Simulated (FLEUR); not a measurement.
# PrTl: which magnetic order is lowest

A self-consistent run ends on one state, which hangs on the start. Several orders of PrTl are started in FLEUR and their energies compared.

Method: PBE with U = 6.7 eV, J = 0.7 eV on Pr f; all-electron FLAPW, Dirac cores, scalar-relativistic bands, in FLEUR MaX-R8.1.

This is a report of a sequence of runs, with most program output left out.

## 1. Starting point

It takes space group Pm-3m (No. 221, cubic). The conventional cell has a = 3.916 Å, b = 3.916 Å, c = 3.916 Å, α = 90.00°, β = 90.00°, γ = 90.00°. Nearest to Pr lie 8 Tl at 3.39 Å. Nearest to Tl lie 8 Pr at 3.39 Å. Farther neighbours are not listed.

Structure file:

```cif
data_structure
_symmetry_space_group_name_H-M 'P 1'
_symmetry_Int_Tables_number 1
_cell_length_a 3.9156
_cell_length_b 3.9156
_cell_length_c 3.9156
_cell_angle_alpha 90.000
_cell_angle_beta 90.000
_cell_angle_gamma 90.000
_cell_volume 60.04
loop_
_atom_site_label
_atom_site_type_symbol
_atom_site_fract_x
_atom_site_fract_y
_atom_site_fract_z
_atom_site_occupancy
Pr1 Pr 0.00000 0.00000 0.00000 1
Tl2 Tl 0.50000 0.50000 0.50000 1
```

The cell comes from a database of computed structures and need not be the stable phase.

## 2. Run 1 (ferro +)

The parallel start is the test of whether parallel moments hold. A Hubbard U acts on the open shell, since semilocal functionals spread its electrons too much.

The file n_mmp_mat seeds the f occupations with whole cubic orbitals by Hund's first rule, so that the U acts from the first pass. inpgen writes inp.xml from crystal.txt; cutoffs, mixing, functional, smearing and local orbitals are then set in the file. The k list default-1 (kpts.xml, not shown) is a Γ-centred 6×6×6 mesh; where the ranks do not divide the number of points, some are split in two of half the weight.

The input, inp.xml:

```
<?xml version="1.0" encoding="UTF-8" standalone="no"?>
<fleurInput fleurInputVersion="0.39">
   <comment>
      PrTl
   </comment>
   <calculationSetup>
      <cutoffs Kmax="3.6" Gmax="10.8" GmaxXC="10.8" numbands="0"/>
      <scfLoop itmax="130" minDistance="0.0001" maxIterBroyd="15" imix="Anderson" alpha="0.05" precondParam="0.0" spinf="2.0" sdNocoIR="T"/>
      <coreElectrons ctail="T" frcor="F" kcrel="0" coretail_lmax="0"/>
      <xcFunctional name="pbe" relativisticCorrections="F"/>
      <magnetism jspins="2"/>
      <soc l_soc="F" theta="0.0" phi="0.0" spav="F"/>
      <expertModes spex="0" secvar="F"/>
      <geometryOptimization l_f="F" forcealpha="1.0" forcemix="BFGS" epsdisp="0.00001" epsforce="0.00001"/>
      <ldaU l_linMix="F" mixParam="0.05" spinf="1.0"/>
   </calculationSetup>
   <cell>
      <bzIntegration valenceElectrons="26.0" mode="hist" fermiSmearingEnergy="0.00183747">
         <kPointListSelection listName="default-1"/>
         <xi:include xmlns:xi="http://www.w3.org/2001/XInclude" href="kpts.xml"> </xi:include>
      </bzIntegration>
      <xi:include xmlns:xi="http://www.w3.org/2001/XInclude" href="sym.xml"> </xi:include>
      <bulkLattice scale="1.0">
         <bravaisMatrix>
            <row-1>    7.3994694391031723     0.0000000000000000     0.0000000000000000</row-1>
            <row-2>    0.0000000000000000     7.3994694391031723     0.0000000000000000</row-2>
            <row-3>    0.0000000000000000     0.0000000000000000     7.3994694391031723</row-3>
         </bravaisMatrix>
      </bulkLattice>
   </cell>
   <atomSpecies>
      <species name="Praseodymi2.000" element="Pr" atomicNumber="59">
         <mtSphere radius="2.8" gridPoints="925" logIncrement="0.014"/>
         <atomicCutoffs lmax="10" lnonsphr="8"/>
         <electronConfig flipSpins="F">
            <coreConfig>(1s1/2) (2s1/2) (2p1/2) (2p3/2) (3s1/2) (3p1/2) (3p3/2) (4s1/2) (3d3/2) (3d5/2) (4p1/2) (4p3/2) (4d3/2) (4d5/2)</coreConfig>
            <valenceConfig>(5s1/2) (5p1/2) (5p3/2) (6s1/2) (4f5/2) (4f7/2)</valenceConfig>
            <stateOccupation state="(4f5/2)" spinUp="0.7857142857143" spinDown="0.5"/>
            <stateOccupation state="(4f7/2)" spinUp="1.7142857142857" spinDown="0.0"/>
         </electronConfig>
         <energyParameters s="6" p="6" d="5" f="4"/>
         <ldaU l="3" U="6.7" J="0.7" l_amf="F"/>
         <lo type="SCLO" l="0" n="5" eDeriv="0"/>
         <lo type="SCLO" l="1" n="5" eDeriv="0"/>
      </species>
      <species name="Thallium (Tl)" element="Tl" atomicNumber="81">
         <mtSphere radius="2.8" gridPoints="925" logIncrement="0.015"/>
         <atomicCutoffs lmax="10" lnonsphr="8"/>
         <electronConfig flipSpins="F">
            <coreConfig>(1s1/2) (2s1/2) (2p1/2) (2p3/2) (3s1/2) (3p1/2) (3p3/2) (4s1/2) (3d3/2) (3d5/2) (4p1/2) (4p3/2) (5s1/2) (4d3/2) (4d5/2) (4f5/2) (4f7/2) (5p1/2) (5p3/2)</coreConfig>
            <valenceConfig>(6s1/2) (5d3/2) (5d5/2) (6p1/2) (6p3/2)</valenceConfig>
            <stateOccupation state="(6p1/2)" spinUp="0.166667" spinDown="0.166667"/>
            <stateOccupation state="(6p3/2)" spinUp="0.333333" spinDown="0.333333"/>
         </electronConfig>
         <energyParameters s="6" p="6" d="6" f="5"/>
         <lo type="SCLO" l="2" n="5" eDeriv="0"/>
      </species>
   </atomSpecies>
   <atomGroups>
      <atomGroup species="Praseodymi2.000">
         <relPos label="                   1">.0000000000 .0000000000 .0000000000</relPos>
         <force calculate="T" relaxXYZ="TTT"/>
      </atomGroup>
      <atomGroup species="Thallium (Tl)">
         <relPos label="                   2">1.000/2.000 1.000/2.000 1.000/2.000</relPos>
         <force calculate="T" relaxXYZ="TTT"/>
      </atomGroup>
   </atomGroups>
   <output dos="F" band="F" slice="F">
      <bandDOS minEnergy="-.5*Htr" maxEnergy="0.5*Htr" sigma="0.015" storeEVData="T"/>
      <plotting iplot="0" polar="F">
         <plot TwoD="T" vec1="  1.0  0.0  0.0" vec2="  0.0  1.0  0.0" vec3="  0.0  0.0  1.0" zero="  0.0  0.0  0.0" file="plot"/>
      </plotting>
      <moessbauerParams electricFieldGradient="F" isomerShift="F" coreHyperfine="F" valenceHyperfine="F"/>
   </output>
</fleurInput>
```

The input, crystal.txt:

```
PrTl
&input film=F cartesian=F /
3.91563060000  0.00000000000  0.00000000000
0.00000000000  3.91563060000  0.00000000000
0.00000000000  0.00000000000  3.91563060000
1.8897261246
1.0 1.0 1.0

2
59 0.00000000000  0.00000000000  0.00000000000 : 2.000
81 0.50000000000  0.50000000000  0.50000000000

&kpt div1=6 div2=6 div3=6 gamma=T /
```

On the command line:

```bash
$ OMP_NUM_THREADS=1 inpgen -f crystal.txt > inpgen.log  # inp.xml is then edited as shown
$ OMP_NUM_THREADS=1 mpirun -n 4 fleur_MPI > fleur.log
```

It took 24 s on 4 MPI ranks of Arm Neoverse V2, shared host; peak memory 0.25 GiB.

Numbers from this step:

- free energy: -803596.2801 eV
- program's band gap on this mesh (in a metal only a level spacing): 0.003335 eV
- magnetization: 1.968 μB
- final state: ferromagnetic
- largest moment: 2.027 μB

After 32 cycles the largest moment stands at 2.03 μB.

## 3. Order 2, typed as antiferro q=(0,0,1/2) +-

Reversing part of the moments tests the sign of the couplings between them.

This order needs a doubled cell of 4 atoms. The mesh is halved along the doubled vector, so that both cells sample the same points. The k list default-1 (kpts.xml, not shown) is a Γ-centred 6×6×3 mesh.

Edit inp.xml of step 2 so:

```diff
@@ -17,3 +17,3 @@
    <cell>
-      <bzIntegration valenceElectrons="26.0" mode="hist" fermiSmearingEnergy="0.00183747">
+      <bzIntegration valenceElectrons="52.0" mode="hist" fermiSmearingEnergy="0.00183747">
          <kPointListSelection listName="default-1"/>
@@ -26,3 +26,3 @@
             <row-2>    0.0000000000000000     7.3994694391031723     0.0000000000000000</row-2>
-            <row-3>    0.0000000000000000     0.0000000000000000     7.3994694391031723</row-3>
+            <row-3>    0.0000000000000000     0.0000000000000000    14.7989388782063447</row-3>
          </bravaisMatrix>
@@ -39,2 +39,16 @@
             <stateOccupation state="(4f7/2)" spinUp="1.7142857142857" spinDown="0.0"/>
+         </electronConfig>
+         <energyParameters s="6" p="6" d="5" f="4"/>
+         <ldaU l="3" U="6.7" J="0.7" l_amf="F"/>
+         <lo type="SCLO" l="0" n="5" eDeriv="0"/>
+         <lo type="SCLO" l="1" n="5" eDeriv="0"/>
+      </species>
+      <species name="Praseodymi-2.000" element="Pr" atomicNumber="59">
+         <mtSphere radius="2.8" gridPoints="925" logIncrement="0.014"/>
+         <atomicCutoffs lmax="10" lnonsphr="8"/>
+         <electronConfig flipSpins="F">
+            <coreConfig>(1s1/2) (2s1/2) (2p1/2) (2p3/2) (3s1/2) (3p1/2) (3p3/2) (4s1/2) (3d3/2) (3d5/2) (4p1/2) (4p3/2) (4d3/2) (4d5/2)</coreConfig>
+            <valenceConfig>(5s1/2) (5p1/2) (5p3/2) (6s1/2) (4f5/2) (4f7/2)</valenceConfig>
+            <stateOccupation state="(4f5/2)" spinUp="0.5" spinDown="0.7857142857143"/>
+            <stateOccupation state="(4f7/2)" spinUp="0.0" spinDown="1.7142857142857"/>
          </electronConfig>
@@ -63,4 +77,9 @@
       </atomGroup>
+      <atomGroup species="Praseodymi-2.000">
+         <relPos label="                   2">.0000000000 .0000000000 1.000/2.000</relPos>
+         <force calculate="T" relaxXYZ="TTT"/>
+      </atomGroup>
       <atomGroup species="Thallium (Tl)">
-         <relPos label="                   2">1.000/2.000 1.000/2.000 1.000/2.000</relPos>
+         <relPos label="                   3">1.000/2.000 1.000/2.000 1.000/4.000</relPos>
+         <relPos label="                   4">1.000/2.000 1.000/2.000 -1.000/4.000</relPos>
          <force calculate="T" relaxXYZ="TTT"/>
```

The input, crystal.txt:

```
PrTl
&input film=F cartesian=F /
3.91563060000  0.00000000000  0.00000000000
0.00000000000  3.91563060000  0.00000000000
0.00000000000  0.00000000000  7.83126120000
1.8897261246
1.0 1.0 1.0

4
59 0.00000000000  0.00000000000  0.00000000000 : 2.000
59 0.00000000000  0.00000000000  0.50000000000 : -2.000
81 0.50000000000  0.50000000000  0.25000000000
81 0.50000000000  0.50000000000  0.75000000000

&kpt div1=6 div2=6 div3=3 gamma=T /
```

Wall time 75 s (4 MPI ranks); peak memory 0.36 GiB; 5 min of CPU time.

Spin moment in the muffin-tin sphere by atom:

```tsv
atom	spin moment in the muffin-tin sphere (μB)
Pr1	2.14
Pr2	-2.14
Tl3	0.00
Tl4	0.00
```

Read from the output:

- free energy: -1607196.0532 eV
- program's band gap on this mesh (in a metal only a level spacing): 0.001545 eV
- magnetization: 0 μB
- final state: antiferromagnetic

It lies 1746 meV a seeded atom under the first start (under a U so large a difference can come mostly from another filling of the orbitals), and its largest moment is 2.14 μB against 2.03 μB.

## 4. Start 3: antiferro q=(1/2,1/2,1/2) +-

Another pattern of signs weighs the neighbour shells otherwise.

This order needs a doubled cell of 4 atoms. The mesh is halved along the doubled vector, so that both cells sample the same points. The k list default-1 (kpts.xml, not shown) is a Γ-centred 3×6×6 mesh.

Edit inp.xml of step 3 so:

```diff
@@ -24,5 +24,5 @@
          <bravaisMatrix>
-            <row-1>    7.3994694391031723     0.0000000000000000     0.0000000000000000</row-1>
-            <row-2>    0.0000000000000000     7.3994694391031723     0.0000000000000000</row-2>
-            <row-3>    0.0000000000000000     0.0000000000000000    14.7989388782063447</row-3>
+            <row-1>   14.7989388782063447     0.0000000000000000     0.0000000000000000</row-1>
+            <row-2>    7.3994694391031723     7.3994694391031723     0.0000000000000000</row-2>
+            <row-3>    7.3994694391031723     0.0000000000000000     7.3994694391031723</row-3>
          </bravaisMatrix>
@@ -78,3 +78,3 @@
       <atomGroup species="Praseodymi-2.000">
-         <relPos label="                   2">.0000000000 .0000000000 1.000/2.000</relPos>
+         <relPos label="                   2">1.000/2.000 .0000000000 .0000000000</relPos>
          <force calculate="T" relaxXYZ="TTT"/>
@@ -82,4 +82,4 @@
       <atomGroup species="Thallium (Tl)">
-         <relPos label="                   3">1.000/2.000 1.000/2.000 1.000/4.000</relPos>
-         <relPos label="                   4">1.000/2.000 1.000/2.000 -1.000/4.000</relPos>
+         <relPos label="                   3">-1.000/4.000 1.000/2.000 1.000/2.000</relPos>
+         <relPos label="                   4">1.000/4.000 1.000/2.000 1.000/2.000</relPos>
          <force calculate="T" relaxXYZ="TTT"/>
```

The input, crystal.txt:

```
PrTl
&input film=F cartesian=F /
7.83126120000  0.00000000000  0.00000000000
3.91563060000  3.91563060000  0.00000000000
3.91563060000  0.00000000000  3.91563060000
1.8897261246
1.0 1.0 1.0

4
59 0.00000000000  0.00000000000  0.00000000000 : 2.000
59 0.50000000000  0.00000000000  0.00000000000 : -2.000
81 0.75000000000  0.50000000000  0.50000000000
81 0.25000000000  0.50000000000  0.50000000000

&kpt div1=3 div2=6 div3=6 gamma=T /
```

The job ended after 5.7 min (4 MPI ranks; peak memory 0.37 GiB).

The run stopped without converging, so none of its numbers is a property of the system.

After 130 cycles the density distance stands at 14 me/bohr³, far over its least value of 0.98: the cycles have run away.

## 5. Another try

An input with a fault is tried, to see how the program answers.

Edit inp.xml of step 2 so:

```diff
@@ -7,6 +7,6 @@
       <cutoffs Kmax="3.6" Gmax="10.8" GmaxXC="10.8" numbands="0"/>
-      <scfLoop itmax="130" minDistance="0.0001" maxIterBroyd="15" imix="Anderson" alpha="0.05" precondParam="0.0" spinf="2.0" sdNocoIR="T"/>
+      <scfLoop itmax="75" minDistance="0.0001" maxIterBroyd="15" imix="Anderson" alpha="0.05" precondParam="0.0" spinf="2.0" sdNocoIR="T"/>
       <coreElectrons ctail="T" frcor="F" kcrel="0" coretail_lmax="0"/>
       <xcFunctional name="pbe" relativisticCorrections="F"/>
-      <magnetism jspins="2"/>
+      <magnetism jspins="2" fixed_moment="40.0"/>
       <soc l_soc="F" theta="0.0" phi="0.0" spav="F"/>
```

crystal.txt is that of step 2.

Run time: 3.8 s. Hardware: 4 MPI ranks; peak memory 0.15 GiB.

The input passed the program's checks, and the first cycle failed.

The program's message: “Not enough wavefunctions”

The fault in the input: a fixed moment that the cell can't hold.

The target is far beyond the moments that this cell's electrons form.

## 6. Ranking

Free energies are divided by the number of seeded atoms, so that cells of unlike size compare. Wavevectors q in the names are fractions of the primitive cell's reciprocal vectors.

Orders:

```tsv
start	final state	typed order kept	energy over the lowest (meV a seeded atom)	largest sphere moment (μB)	net moment (μB a primitive cell)	mesh matched	CPU time (s)
ferro +	ferromagnetic	yes	1746	2.027	1.968	yes	97.24
antiferro q=(0,0,1/2) +-	antiferromagnetic	yes	0	2.135	0	yes	298.9
```

Eigenvalues of the occupation matrices of the first corrected atom:

```tsv
start	majority spin	minority spin
ferro +	0.98 0.35 0.35 0.35 0.00 0.00 0.00	0.00 0.00 0.00 0.00 0.00 0.00 0.00
antiferro q=(0,0,1/2) +-	0.98 0.98 0.01 0.01 0.00 0.00 0.00	0.00 0.00 0.00 0.00 0.00 0.00 0.00
```

## 7. Results

```json
{"moments, largest by run": "2.03, 2.14 μB", "spread of the energies": "1746 meV a seeded atom"}
```

In words: No order can be named lowest. Under a U these runs seem to end in unlike orbital states: the occupations of the corrected shell differ between them, or their energies lie too far apart for exchange. The differences are then no exchange energies. Open f shells have many stationary orbital fillings, so the state need not be the lowest, and spin-only moments miss the orbital part.

[Logs and program files are shortened in this print: banners, set-up blocks, solver, clock and traceback lines can be left out without a mark of their own.]

[Logs are printed without paths, hosts, clocks, repeated set-up lines and the standing remarks that a program may print on its own settings, such as how far it seeks lower states.]

[Hosts, paths, dates, database ids (printed as entryN), source tags and the programs' standing remarks are cut or masked in the printed files.]

[Where a cell is said to come from a database of computed structures, the database is the Materials Project.]
